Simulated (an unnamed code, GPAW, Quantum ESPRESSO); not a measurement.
# Monolayer MgCl2: surface electronic structure, part 8 of 9

Aim: the bands that angle-resolved photoemission would see on monolayer MgCl2, and the vacuum level.

unnamed code, Quantum ESPRESSO 7.5 and GPAW 26.7.0; DFT, LDA, plane-wave PAW, default files, scalar-relativistic (the session's first sound run).

So far. Step 4 (Layer-resolved bands, DOS and potential): The largest force component on a free atom is 0.048 eV/Å, a little over the usual target of 0.03 eV/Å.

## Step 10: GPAW with atomic orbitals

This step: DFT, LDA, PAW datasets of GPAW, numerical atomic orbitals (LCAO), scalar-relativistic (GPAW 26.7.0).

An atomic-orbital basis pays off in large cells; this run shows what it costs in accuracy.

The input, run.py:

```python
import json
import numpy as np
from ase import Atoms
from ase.parallel import paropen
from gpaw import GPAW, PW, FermiDirac, Mixer, MixerDif, setup_paths

atoms = Atoms(['Cl', 'Mg', 'Cl'],
              cell=[[3.933483, 0.0, 0.0], [0.0, 3.933483, 0.0], [0.0, 0.0, 17.661943]],
              scaled_positions=[[0.0, 0.5, 0.57129], [0.5, 0.5, 0.5], [0.5, 0.0, 0.42871]],
              pbc=(True, True, True))
params = dict(mode='lcao',
              xc='LDA',
              kpts={'size': (8, 8, 1), 'gamma': True},
              occupations=FermiDirac(0.02),
              nbands=-8,
              maxiter=200,
              txt='gs.txt',
              basis='dzp',
              h=0.2,
              mixer=Mixer(0.05, 8, 80))
atoms.calc = calc = GPAW(**params)
atoms.get_potential_energy()
ef = calc.get_fermi_level()
nk, ns = len(calc.get_ibz_k_points()), calc.get_number_of_spins()
out = dict(free=atoms.get_potential_energy(force_consistent=True), ef=ef, nel=calc.get_number_of_electrons(), cell=atoms.cell[:], frac=atoms.get_scaled_positions(wrap=False),
           eig=[[calc.get_eigenvalues(k, s) for k in range(nk)] for s in range(ns)], forces=atoms.get_forces(apply_constraint=False))
out['v'] = calc.get_electrostatic_potential().mean(axis=(0, 1))
out['site_potential'] = calc.get_atomic_electrostatic_potentials()
dos = calc.dos(shift_fermi_level=False)
e = ef + np.arange(-30, 12, 0.05)
out['e'], out['dos'] = e - ef, dos.raw_dos(e, width=0.12)
kpts = [[0.5, 0.5, 0.0], [0.475, 0.475, 0.0], [0.45, 0.45, 0.0], [0.425, 0.425, 0.0], ..., [0.5, 0.464286, 0.0]]  # list cut here
bands = calc.fixed_density(kpts=kpts, symmetry='off', txt='bands.txt')
out['band_e'] = [[bands.get_eigenvalues(k, s) for k in range(len(kpts))] for s in range(ns)]
bands.write('bands.gpw', mode='all')
with paropen('out.json', 'w') as f:
    json.dump(out, f, default=lambda a: a.tolist())
```

Run with:

```
> OMP_NUM_THREADS=1 mpirun -n 4 gpaw python run.py > run.log
```

The program printed:

```text
__  _  _
 | _ |_)|_||  |
 |__||  | ||/\| - 26.7.0

units:  Angstrom and eV
cores:  4
OpenMP: True

Versions:

Paths:

Git-hashes:

OMP_NUM_THREADS: 1

Environment variables:
  GPAW_CPUPY:          False
  GPAW_DEBUG:          False
  GPAW_MPI_BACKEND:    cgpaw
  GPAW_MPI_OPTIONS:    None
  GPAW_NO_C_EXTENSION: False
  GPAW_NO_GPU_MPI:     False
  GPAW_TRACE:          False
  GPAW_USE_GPUS:       False

Input parameters:
  mode=LCAO(),
  basis={'default': 'dzp'},
  h=0.2,
  kpts=MonkhorstPack(size=(8, 8, 1), gamma=True),
  maxiter=200,
  mixer=Pulay(name='pulay', nmaxold=8, beta=0.05, weight=80, sigma=0.015, g_ss=None),
  nbands=-8,
  occupations=Occupations(name='fermi-dirac', width=0.02, fixmagmom=False),
  xc=XC(name='LDA')
   .---------.
  /|         |
 * |         |
 | |         |
 | |         |
 | |         |
 | |         |
 | |         |
 | |         |
 | |         |
 |Cl         |
 | |         |
 | |   Mg    |
 | |         |
 | |         |
 | |  Cl     |
 | |         |
 | |         |
 | |         |
 | |         |
 | |         |
 | |         |
 | .---------.
 |/         /
 *---------*

Atoms  # Å, Bohr magnetons
|   | symbol |        x |        y |         z |    initial magnetic moments |
|---|--------|----------|----------|-----------|-----------------------------|
| 0 |     Cl | 0.000000 | 1.966741 | 10.090091 | ( 0.0000,  0.0000,  0.0000) |
| 1 |     Mg | 1.966741 | 1.966741 |  8.830972 | ( 0.0000,  0.0000,  0.0000) |
| 2 |     Cl | 1.966741 | 0.000000 |  7.571852 | ( 0.0000,  0.0000,  0.0000) |

Unit cell  # Å
| periodic |        x |        y |         z |   lengths |    angles |
|----------|----------|----------|-----------|-----------|-----------|
|      yes | 3.933483 | 0.000000 |  0.000000 |  3.933483 | 90.000000 |
|      yes | 0.000000 | 3.933483 |  0.000000 |  3.933483 | 90.000000 |
|      yes | 0.000000 | 0.000000 | 17.661943 | 17.661943 | 90.000000 |

Number of symmetries: 8
Symmetry operations  # r_c * U_cc + t_c -> r_c
|   | kind |            matrix            |
|---|------|------------------------------|
| 0 |  E   |  1, 0, 0,  0, 1, 0,  0, 0, 1 |
| 1 |  σ   |  1, 0, 0,  0,-1, 0,  0, 0, 1 |
| 2 |  C2  |  0, 1, 0,  1, 0, 0,  0, 0,-1 |
| 3 |  S4  |  0, 1, 0, -1, 0, 0,  0, 0,-1 |
| 4 |  S4  |  0,-1, 0,  1, 0, 0,  0, 0,-1 |
| 5 |  C2  |  0,-1, 0, -1, 0, 0,  0, 0,-1 |
| 6 |  σ   | -1, 0, 0,  0, 1, 0,  0, 0, 1 |
| 7 |  C2  | -1, 0, 0,  0,-1, 0,  0, 0, 1 |

BZ-sampling:
  Number of BZ points: 64
  Number of IBZ points: 15

  Monkhorst-Pack size: [8, 8, 1]
  Monkhorst-Pack shift: [0.0625, 0.0625, 0.0]

K-points  # in reciprocal-cell coordinates
|     |                                coordinates |     weight |
|-----|--------------------------------------------|------------|
|   0 | (  0.00000000,   0.00000000,   0.00000000) | 0.01562500 |
|   1 | (  0.12500000,   0.00000000,   0.00000000) | 0.06250000 |
|   2 | (  0.12500000,   0.12500000,   0.00000000) | 0.06250000 |
|   3 | (  0.25000000,   0.00000000,   0.00000000) | 0.06250000 |
|   4 | (  0.25000000,   0.12500000,   0.00000000) | 0.12500000 |
|   5 | (  0.25000000,   0.25000000,   0.00000000) | 0.06250000 |
|   6 | (  0.37500000,   0.00000000,   0.00000000) | 0.06250000 |
|   7 | (  0.37500000,   0.12500000,   0.00000000) | 0.12500000 |
|   8 | (  0.37500000,   0.25000000,   0.00000000) | 0.12500000 |
|   9 | (  0.37500000,   0.37500000,   0.00000000) | 0.06250000 |
| ... |                                            |            |
|  14 | (  0.50000000,   0.50000000,   0.00000000) | 0.01562500 |

basis functions: 45
Spin-components: 1 (collinear spins)
Bands:           20
Projectors:      15
Spin-degeneracy: 2
Datatype:        <class 'complex'>

  Storage: CPU
  Wave functions: 216_000 bytes (54_000 per core)

Parallelization:
  kpt:    4
  domain: 1
  band:   1

Density:
  Valence electrons: 24.0
  Components: 1
  Grid points: [20 20 88]
  Charge: 0.0  # |e|

Potential:
  Grid points: [20 20 88]

species:
  Cl:
    name:    Chlorine
    Z:       17.0
    valence: 7
    core:    10
    charge:  0.0  # [|e|]
    file:    Cl.LDA.gz
    compensation charges:
      type: gauss
      rc: 0.25  # [Å]
      lmax: 2
    cutoffs:
      filter: 1.40  # [Å]
      core: 1.49  # [Å]
    projectors
    | kind |    occ | energy [eV] | rcut [Å] |
    |------|--------|-------------|----------|
    |   3s |  2.000 |     -20.688 |    0.794 |
    |   3p |  5.000 |      -8.701 |    0.794 |
    |    s |        |       6.523 |    0.794 |
    |    p |        |      18.511 |    0.794 |
    |    d |        |       0.000 |    0.794 |

    LCAO basis set for Cl:
      Name: dzp
      File: Cl.dzp.basis.gz
      Number of radial functions: 5
      Number of spherical harmonics: 13
        l=0, rc=5.1719 Bohr: 3s-sz confined orbital
        l=1, rc=6.2656 Bohr: 3p-sz confined orbital
        l=0, rc=2.8281 Bohr: 3s-dz split-valence wave
        l=1, rc=3.5156 Bohr: 3p-dz split-valence wave
        l=2, rc=6.2656 Bohr: d-type Gaussian polarization
      Number of RI-basis functions 0

  Mg:
    name:    Magnesium
    Z:       12.0
    valence: 10
    core:    2
    charge:  0.0  # [|e|]
    file:    Mg.LDA.gz
    compensation charges:
      type: gauss
      rc: 0.33  # [Å]
      lmax: 2
    cutoffs:
      filter: 1.86  # [Å]
      core: 0.54  # [Å]
    projectors
    | kind |    occ | energy [eV] | rcut [Å] |
    |------|--------|-------------|----------|
    |   2s |  2.000 |     -79.291 |    1.090 |
    |   3s |  2.000 |      -4.782 |    1.090 |
    |   2p |  6.000 |     -46.725 |    1.085 |
    |   3p |  0.000 |      -1.374 |    1.085 |
    |    d |        |       0.000 |    1.037 |

    LCAO basis set for Mg:
      Name: dzp
      File: Mg.dzp.basis.gz
      Number of radial functions: 9
      Number of spherical harmonics: 19
        l=0, rc=2.7969 Bohr: 2s-sz confined orbital
        l=0, rc=9.2344 Bohr: 3s-sz confined orbital
        l=1, rc=3.1406 Bohr: 2p-sz confined orbital
        l=1, rc=12.7188 Bohr: 3p-sz confined orbital
        l=0, rc=1.8125 Bohr: 2s-dz split-valence wave
        l=0, rc=5.5156 Bohr: 3s-dz split-valence wave
        l=1, rc=2.0938 Bohr: 2p-dz split-valence wave
        l=1, rc=7.7969 Bohr: 3p-dz split-valence wave
        l=1, rc=9.2344 Bohr: p-type Gaussian polarization
      Number of RI-basis functions 0

Reference energy: -30465.489283  # eV

eigensolver:
  <gpaw.new.lcao.eigensolver.LCAOEigensolver object at 0xf8fe66ae240>
density mixing:
  Pulay-Mixer
  Linear mixing parameters: 0.05
  Old densities: 8
  Fourier metric: weight=80, sigma=0.015

occupation numbers:
  Fermi-Dirac:
[...]
|      yes | 3.933483 | 0.000000 |  0.000000 |  3.933483 | 90.000000 |
|      yes | 0.000000 | 3.933483 |  0.000000 |  3.933483 | 90.000000 |
|      yes | 0.000000 | 0.000000 | 17.661943 | 17.661943 | 90.000000 |

Number of symmetries: 8
Symmetry operations  # r_c * U_cc + t_c -> r_c
|   | kind |            matrix            |
|---|------|------------------------------|
| 0 |  E   |  1, 0, 0,  0, 1, 0,  0, 0, 1 |
| 1 |  σ   |  1, 0, 0,  0,-1, 0,  0, 0, 1 |
| 2 |  C2  |  0, 1, 0,  1, 0, 0,  0, 0,-1 |
| 3 |  S4  |  0, 1, 0, -1, 0, 0,  0, 0,-1 |
| 4 |  S4  |  0,-1, 0,  1, 0, 0,  0, 0,-1 |
| 5 |  C2  |  0,-1, 0, -1, 0, 0,  0, 0,-1 |
| 6 |  σ   | -1, 0, 0,  0, 1, 0,  0, 0, 1 |
| 7 |  C2  | -1, 0, 0,  0,-1, 0,  0, 0, 1 |

BZ-sampling:
  Number of BZ points: 64
  Number of IBZ points: 15

  Monkhorst-Pack size: [8, 8, 1]
  Monkhorst-Pack shift: [0.0625, 0.0625, 0.0]

K-points  # in reciprocal-cell coordinates
|     |                                coordinates |     weight |
|-----|--------------------------------------------|------------|
|   0 | (  0.00000000,   0.00000000,   0.00000000) | 0.01562500 |
|   1 | (  0.12500000,   0.00000000,   0.00000000) | 0.06250000 |
|   2 | (  0.12500000,   0.12500000,   0.00000000) | 0.06250000 |
|   3 | (  0.25000000,   0.00000000,   0.00000000) | 0.06250000 |
|   4 | (  0.25000000,   0.12500000,   0.00000000) | 0.12500000 |
|   5 | (  0.25000000,   0.25000000,   0.00000000) | 0.06250000 |
|   6 | (  0.37500000,   0.00000000,   0.00000000) | 0.06250000 |
|   7 | (  0.37500000,   0.12500000,   0.00000000) | 0.12500000 |
|   8 | (  0.37500000,   0.25000000,   0.00000000) | 0.12500000 |
|   9 | (  0.37500000,   0.37500000,   0.00000000) | 0.06250000 |
| ... |                                            |            |
|  14 | (  0.50000000,   0.50000000,   0.00000000) | 0.01562500 |

basis functions: 45
Spin-components: 1 (collinear spins)
Bands:           20
Projectors:      15
Spin-degeneracy: 2
Datatype:        <class 'complex'>

  Storage: CPU
  Wave functions: 216_000 bytes (54_000 per core)

Parallelization:
  kpt:    4
  domain: 1
  band:   1

Density:
  Valence electrons: 24.0
  Components: 1
  Grid points: [20 20 88]
  Charge: 0.0  # |e|

Potential:
  Grid points: [20 20 88]

species:
  Cl:
    name:    Chlorine
    Z:       17.0
    valence: 7
    core:    10
    charge:  0.0  # [|e|]
    file:    Cl.LDA.gz
    compensation charges:
      type: gauss
      rc: 0.25  # [Å]
      lmax: 2
    cutoffs:
      filter: 1.40  # [Å]
      core: 1.49  # [Å]
    projectors
    | kind |    occ | energy [eV] | rcut [Å] |
    |------|--------|-------------|----------|
    |   3s |  2.000 |     -20.688 |    0.794 |
    |   3p |  5.000 |      -8.701 |    0.794 |
    |    s |        |       6.523 |    0.794 |
    |    p |        |      18.511 |    0.794 |
    |    d |        |       0.000 |    0.794 |

    LCAO basis set for Cl:
      Name: dzp
      File: Cl.dzp.basis.gz
      Number of radial functions: 5
      Number of spherical harmonics: 13
        l=0, rc=5.1719 Bohr: 3s-sz confined orbital
        l=1, rc=6.2656 Bohr: 3p-sz confined orbital
        l=0, rc=2.8281 Bohr: 3s-dz split-valence wave
        l=1, rc=3.5156 Bohr: 3p-dz split-valence wave
        l=2, rc=6.2656 Bohr: d-type Gaussian polarization
      Number of RI-basis functions 0

  Mg:
    name:    Magnesium
    Z:       12.0
    valence: 10
    core:    2
    charge:  0.0  # [|e|]
    file:    Mg.LDA.gz
    compensation charges:
      type: gauss
      rc: 0.33  # [Å]
      lmax: 2
    cutoffs:
      filter: 1.86  # [Å]
      core: 0.54  # [Å]
    projectors
    | kind |    occ | energy [eV] | rcut [Å] |
    |------|--------|-------------|----------|
    |   2s |  2.000 |     -79.291 |    1.090 |
    |   3s |  2.000 |      -4.782 |    1.090 |
    |   2p |  6.000 |     -46.725 |    1.085 |
    |   3p |  0.000 |      -1.374 |    1.085 |
    |    d |        |       0.000 |    1.037 |

    LCAO basis set for Mg:
      Name: dzp
      File: Mg.dzp.basis.gz
      Number of radial functions: 9
      Number of spherical harmonics: 19
        l=0, rc=2.7969 Bohr: 2s-sz confined orbital
        l=0, rc=9.2344 Bohr: 3s-sz confined orbital
        l=1, rc=3.1406 Bohr: 2p-sz confined orbital
        l=1, rc=12.7188 Bohr: 3p-sz confined orbital
        l=0, rc=1.8125 Bohr: 2s-dz split-valence wave
        l=0, rc=5.5156 Bohr: 3s-dz split-valence wave
        l=1, rc=2.0938 Bohr: 2p-dz split-valence wave
        l=1, rc=7.7969 Bohr: 3p-dz split-valence wave
        l=1, rc=9.2344 Bohr: p-type Gaussian polarization
      Number of RI-basis functions 0

Reference energy: -30465.489283  # eV

eigensolver:
  <gpaw.new.lcao.eigensolver.LCAOEigensolver object at 0xf8fe66bc650>
density mixing:
  Pulay-Mixer
  Linear mixing parameters: 0.05
  Old densities: 8
  Fourier metric: weight=80, sigma=0.015

occupation numbers:
  Fermi-Dirac:
    width: 0.0200  # eV

FastPoissonSolver using
    Stencil: 6*3+1=19 point O(h^6) finite-difference Laplacian
    FFT axes: [np.int64(0), np.int64(1), np.int64(2)]
    FST axes: []

xc functional:
  name: None
interpolation: tri-quintic # 5. degree polynomial

convergence criteria:
- Maximum [total energy] change in last 3 cyles: 0.0005 eV / valence electron
- Maximum integral of absolute [dens]ity change: 0.0001 electrons / valence electron
- Maximum integral of absolute [eigenst]ate change: 4e-08 eV^2 / valence electron
maximum number of iterations: 200

SCF iterations
|iter     |      energy | eigst |  dens |
|---------|-------------|-------|-------|
|iter:   1|  -10.512073 |      c|       |
|iter:   2|  -10.496224 |      c| -1.35 |
|iter:   3|  -10.405280 |      c| -1.37 |
|iter:   4|  -10.397706 |      c| -1.88 |
|iter:   5|  -10.397706c|      c| -2.52 |
|iter:   6|  -10.397520c|      c| -2.77 |
|iter:   7|  -10.397516c|      c| -3.47 |
|iter:   8|  -10.397508c|      c| -3.65 |
|iter:   9|  -10.397508c|      c| -4.07c|

Converged in 9 steps
Energy contributions relative to reference atoms: (reference = -30465.489283)

Energy contributions:
  Kinetic:          16.511526
  Coulomb:         -14.774369
  Zero:              0.157026
  External:          0.000000
  Xc:              -12.291691
  Entropy:          -0.000000
  Spinorbit:         0.000000
  ----------------------------
  Free energy:     -10.397508
  Extrapolated:    -10.397508

dipole moment: (-14.723073, -14.723073, 0.000000)  # |e|*Ang

Fermi level: -3.010
Eigenvalues  # (at kpt = [0.000, 0.000, 0.000])
| band index |      eig [eV] | occ [0-2] |
|------------|---------------|-----------|
|          0 |       -78.956 |     2.000 |
|        ... |               |           |
|          4 |       -19.067 |     2.000 |
|          5 |       -18.599 |     2.000 |
|          6 |        -7.781 |     2.000 |
|          7 |        -7.493 |     2.000 |
|          8 |        -7.493 |     2.000 |
|          9 |        -6.624 |     2.000 |
|         10 |        -6.054 |     2.000 |
|         11 |        -6.054 |     2.000 |
|         12 |        -0.601 |     0.000 |
|         13 |         0.423 |     0.000 |
|         14 |         3.425 |     0.000 |
|         15 |         4.293 |     0.000 |
|         16 |         5.170 |     0.000 |
|         17 |         5.170 |     0.000 |
|         18 |        11.720 |     0.000 |
|         19 |        12.017 |     0.000 |

Gap: 5.343 eV
Transition (v -> c):
  (s=0, k=10, n=11, [0.50, 0.00, 0.00]) -> (s=0, k=0, n=12, [0.00, 0.00, 0.00])
Direct/indirect transitions are different
Direct gap: 5.452 eV
Transition at: (s=0, k=0, n=11, [0.00, 0.00, 0.00])

Forces  # eV/Ang
|       x |       y |        z |
|---------|---------|----------|
| 0.00000 | 0.00000 |  0.24236 |  # Cl   0
| 0.00000 | 0.00000 |  0.00000 |  # Mg   1
| 0.00000 | 0.00000 | -0.24236 |  # Cl   2

```

This step gave:

| Item | Value |
| --- | --- |
| free energy | -10.40 eV |
| Fermi energy | -3.010 eV |
| gap on the k-mesh | 5.343 eV |
| ionisation potential, upper face | 8.141 eV |
| upper vacuum level less the lowest empty level (Kohn–Sham affinity) | 2.798 eV |
| ionisation potential, lower face | 8.141 eV |

A(k,E), total over k along the path and E. Zero: valence-band maximum.

Values in eV⁻¹, 12 rows by 16 columns, each cell a mean:
```
0.08 0.06 0.06 0.13 0.71 0.87 0.85 0.81 0.85 0.68 0.32 0.21 0.09 0.06 0.06 0.08
0.04 0.03 0.03 0.04 0.09 0.40 0.73 0.59 0.18 0.07 0.05 0.04 0.04 0.03 0.03 0.04
0.03 0.03 0.03 0.03 0.04 0.06 0.08 0.07 0.05 0.03 0.03 0.03 0.03 0.03 0.03 0.03
0.03 0.03 0.03 0.03 0.03 0.04 0.04 0.04 0.04 0.03 0.03 0.03 0.03 0.03 0.03 0.03
0.04 0.04 0.04 0.04 0.05 0.05 0.05 0.05 0.05 0.05 0.05 0.05 0.04 0.04 0.04 0.04
0.07 0.07 0.08 0.09 0.10 0.11 0.12 0.11 0.11 0.10 0.10 0.10 0.09 0.08 0.07 0.07
0.28 0.33 0.46 0.61 0.75 0.92 1.05 0.99 0.88 0.85 0.85 0.84 0.70 0.48 0.33 0.28
2.03 2.09 2.15 2.16 2.13 2.02 1.91 1.96 2.03 2.01 2.00 2.01 2.07 2.17 2.13 2.03
2.07 1.93 1.75 1.70 1.86 2.23 2.43 2.31 1.96 1.86 1.81 1.79 1.88 1.89 1.93 2.07
0.74 0.84 1.13 1.29 1.10 0.71 0.49 0.61 0.97 0.97 0.69 0.59 0.61 0.70 0.78 0.74
0.83 0.76 0.49 0.21 0.13 0.10 0.09 0.09 0.12 0.26 0.59 0.70 0.69 0.71 0.78 0.83
0.09 0.08 0.07 0.06 0.05 0.04 0.04 0.04 0.05 0.06 0.07 0.07 0.07 0.08 0.09 0.09
```
Columns: k along the path (Å⁻¹) from 0 to 2.73; rows upwards: E (eV) from -4.77 to 6.42.

(Continued in part 9 of 9.)

[Logs are printed without paths, hosts, clocks, repeated set-up lines and the standing remarks that a program may print on its own settings, such as how far it seeks lower states.]

[Hosts, paths, dates, database ids (printed as entryN), source tags and the programs' standing remarks are cut or masked in the printed files.]

[Maps of the electrostatic potential energy from the unnamed code leave out the sawtooth potential of an applied field or a dipole correction, so their vacuum need not be flat; work functions include it.]
